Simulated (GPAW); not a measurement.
# Irreducible k-points of MgO on a Γ-centred 10×10×10 mesh

**Wanted:** the number of k-points at which the bands of MgO must actually be solved when the two-atom cell is sampled on a Γ-centred 10×10×10 mesh. The time of a ground-state run is close to proportional to this number, so it sets the budget for any series of such runs.

## Model

For a point operation $R$ of the crystal, $E_n(R\mathbf k)=E_n(\mathbf k)$. In a non-magnetic crystal time reversal adds $E_n(-\mathbf k)=E_n(\mathbf k)$. The group $G$ that acts on the mesh is therefore the point group with inversion added. Rocksalt MgO already has an inversion centre, so here time reversal adds nothing. Points that differ by a reciprocal-lattice vector are the same point, written $\equiv$ below.

| quantity | symbol | value | unit | origin |
| --- | --- | --- | --- | --- |
| divisions along reciprocal vector 1 | $n_1$ | 10 | – | setting of the run |
| divisions along reciprocal vector 2 | $n_2$ | 10 | – | setting of the run |
| divisions along reciprocal vector 3 | $n_3$ | 10 | – | setting of the run |
| order of the point group | $∣P∣$ | 48 | – | from the space group |
| order of the group acting on k (point group with k → −k added) | $∣G∣$ | 48 | – | from the space group |
| mesh points with k ≡ −k | $F(I)$ | 8 | – | 2 for each even division and 1 for each odd one, multiplied |

The mesh points are

$$\mathbf k=\frac{m_1\mathbf b_1+m_2\mathbf b_2+m_3\mathbf b_3}{10},$$

with integers $m_i$ counted modulo 10. Each $R$ carries the reciprocal lattice into itself, and with equal divisions along the three vectors it does the same to the mesh.

No approximation about the electrons enters beyond these symmetries. The count is exact as long as the crystal has them.

## Rough division

The full mesh has

$$N=n_1n_2n_3=10\times10\times10=1000$$

points. If every point had $|G|$ distinct images, the number of inequivalent points would be

$$\frac{N}{|G|}=\frac{1000}{48}=20.8 .$$

No point can have more images than that, so this is a lower bound. That it isn't an integer already shows that some points have fewer.

## Exact count

Count the pairs $(R,\mathbf k)$ with $R\mathbf k\equiv\mathbf k$. A point left in place by $s$ operations belongs to a set of $|G|/s$ equivalent points, each of which is also left in place by $s$ operations. Every such set thus contributes $|G|$ pairs, whatever its size. This is Burnside's lemma:

$$N_{irr}=\frac{1}{|G|}\sum_R F(R),$$

where $F(R)$ is the number of mesh points that $R$ leaves in place.

To find $F$, take the reciprocal vectors of the face-centred cubic lattice, in units of $2\pi/a$ with $a$ the cubic lattice constant, as $\mathbf b_1=(-1,1,1)$, $\mathbf b_2=(1,-1,1)$ and $\mathbf b_3=(1,1,-1)$. One example of each kind is enough, with two for the mirrors and the twofold rotations. All conditions hold modulo 10.

- **Mirror exchanging $x$ and $y$:** it exchanges $\mathbf b_1$ and $\mathbf b_2$, so $m_1\equiv m_2$. Two integers remain free, giving 100 points.
- **Mirror $x\to-x$:** $\mathbf b_1\to\mathbf b_1+\mathbf b_2+\mathbf b_3$, $\mathbf b_2\to-\mathbf b_3$, $\mathbf b_3\to-\mathbf b_2$. The condition is $m_1\equiv m_2+m_3$, again giving 100 points.
- **Twofold rotations:** these are the two mirrors followed by $\mathbf k\to-\mathbf k$. The first gives $m_1\equiv-m_2$ and $2m_3\equiv0$; the second gives $2m_1\equiv0$ and $m_3\equiv m_2+m_1$. Each leaves $10\times2=20$ points.
- **Threefold rotation:** it permutes the $\mathbf b_i$ cyclically, so $m_1\equiv m_2\equiv m_3$, giving 10 points.
- **Fourfold rotation about $z$:** $\mathbf b_1\to-\mathbf b_3$, $\mathbf b_2\to\mathbf b_1+\mathbf b_2+\mathbf b_3$, $\mathbf b_3\to-\mathbf b_2$. Hence $m_1\equiv m_2$ and $m_3\equiv0$, giving 10 points.
- **Inversion:** $2m_i\equiv0$ for each $i$, so each $m_i$ is 0 or 5, giving 8 points: Γ, three X and four L.
- **Threefold rotoinversion:** $m_1\equiv-m_2$, $m_2\equiv-m_3$, $m_3\equiv-m_1$, which leaves only Γ and one L point.
- **Fourfold rotoinversion:** $m_1\equiv-m_2$, $m_3\equiv2m_2$ and $4m_2\equiv0$, which leaves Γ and one X point. If the number of divisions were a multiple of four, the last condition would have four solutions, the two new ones being W points.

The identity leaves all points in place. Gathered over the whole group, the counts are:

operations of G on this mesh, gathered by kind and by the number of mesh points that each leaves in place (from the rotation matrices in the basis of the cell: F counts the solutions of (Rᵀ − 1)k = integer vector on the mesh):

| kind of operation | number of operations | fixed points F of each | product |
| --- | --- | --- | --- |
| identity | 1 | 1000 | 1000 |
| mirror | 9 | 100 | 900 |
| twofold rotation | 9 | 20 | 180 |
| fourfold rotation | 6 | 10 | 60 |
| threefold rotation | 8 | 10 | 80 |
| inversion | 1 | 8 | 8 |
| fourfold rotoinversion | 6 | 2 | 12 |
| threefold rotoinversion | 8 | 2 | 16 |

Adding the last column gives

$$\sum_R F(R)=2256,$$

and therefore

$$N_{irr}=\frac{2256}{48}=47 .$$

## What the symmetry saves

Against the full mesh the saving is

$$\frac{N}{N_{irr}}=\frac{1000}{47}=21.3,$$

which is a share

$$\eta=\frac{21.3}{48}=0.44$$

of the ideal factor $|G|$. The saving lies close to the rough estimate 20.8 only because $N_{irr}$ happens to lie close to $|G|$; the two numbers mean different things.

The share improves slowly with density. For $n$ divisions along each vector, the nine mirrors leave $n^2$ points each, so they add $9n^2$ to the identity's $n^3$, a relative correction of $9/n$. It falls to a tenth only at about 90 divisions.

## If the crystal is changed

The answer has no error bar, but it changes in jumps when symmetry is lost. With only $\mathbf k\to-\mathbf k$ left, the same lemma for a group of two operations gives

$$N_{TR}=\frac{N+F(I)}{2}=\frac{1000+8}{2}=504,$$

roughly ten times the work for the same cell and mesh. This is the ceiling for a strained cell, which keeps its inversion centre, and for a non-magnetic cell with a displaced atom, which keeps time reversal. The full 1000 points are needed only if magnetic order or a field leaves neither symmetry to connect $\mathbf k$ with $-\mathbf k$. For a particular distortion, the sum must be repeated over the operations that survive.

Whether this mesh is dense enough for a given property is a separate question, to be settled by repeating the run on denser meshes.

| step | symbol | value | unit |
| --- | --- | --- | --- |
| points in the mesh | $N$ | 1000 | – |
| rough estimate | $N/∣G∣$ | 20.8 | – |
| sum of the products | $\sum_R F(R)$ | 2256 | – |
| irreducible k-points | $N_{irr}$ | 47 | – |
| saving against the full mesh | $N/N_{irr}$ | 21.3 | – |
| share of the ideal saving that is reached | $\eta$ | 0.44 | – |
| count with time reversal alone | $N_{TR}$ | 504 | – |

## Against the program's own reduction

The reference is the number of points to which GPAW reduced the mesh in a density-functional run on MgO, with a starting structure from the Materials Project.

| quantity | estimate | reference | unit | estimate less reference |
| --- | --- | --- | --- | --- |
| irreducible k-points, against the number that the program reduced the mesh to | 47 | 47 (a) | – | 0 |
| rough estimate, against the same number | 20.8 | 47 (a) | – | −26.2 (−56 %) |

(a) Full calculation: GPAW 26.7.0, DFT, PBE, plane waves, PAW.

The exact count agrees with the program's. Both are counts of the same symmetry classes, so the agreement checks the bookkeeping and indicates that the program recognised the full symmetry of the structure. It says nothing about the quality of the computed bands, and the functional and the cutoff have no part in it.

The rough estimate is low by 26.2 points, or 56 %. The sign follows from its being a lower bound, and the cause is shown by the table of operations: the division by $|G|$ keeps only the identity's 1000 in a sum of 2256. Of the rest of that sum, the mirrors supply 900, about seven tenths. At this mesh density the rough division is therefore unfit for budgeting runs on MgO.

Wall times in the study that this comes from, which may hold more runs than are used here (GPAW, PBE, MgO, 2 atoms, k-mesh 10×10×10, cutoff 600 eV), all on 8 MPI ranks of Intel Xeon Platinum 8259CL at 2.50GHz (Skylake/Cascade Lake), shared host:

| run | bands | wall time |
| --- | --- | --- |
| SCF | – | 9 s |
| states at fixed density | 55 | 9.2 s |

Each time is that of one step. Some steps read the files of earlier runs, which need not all be listed here.
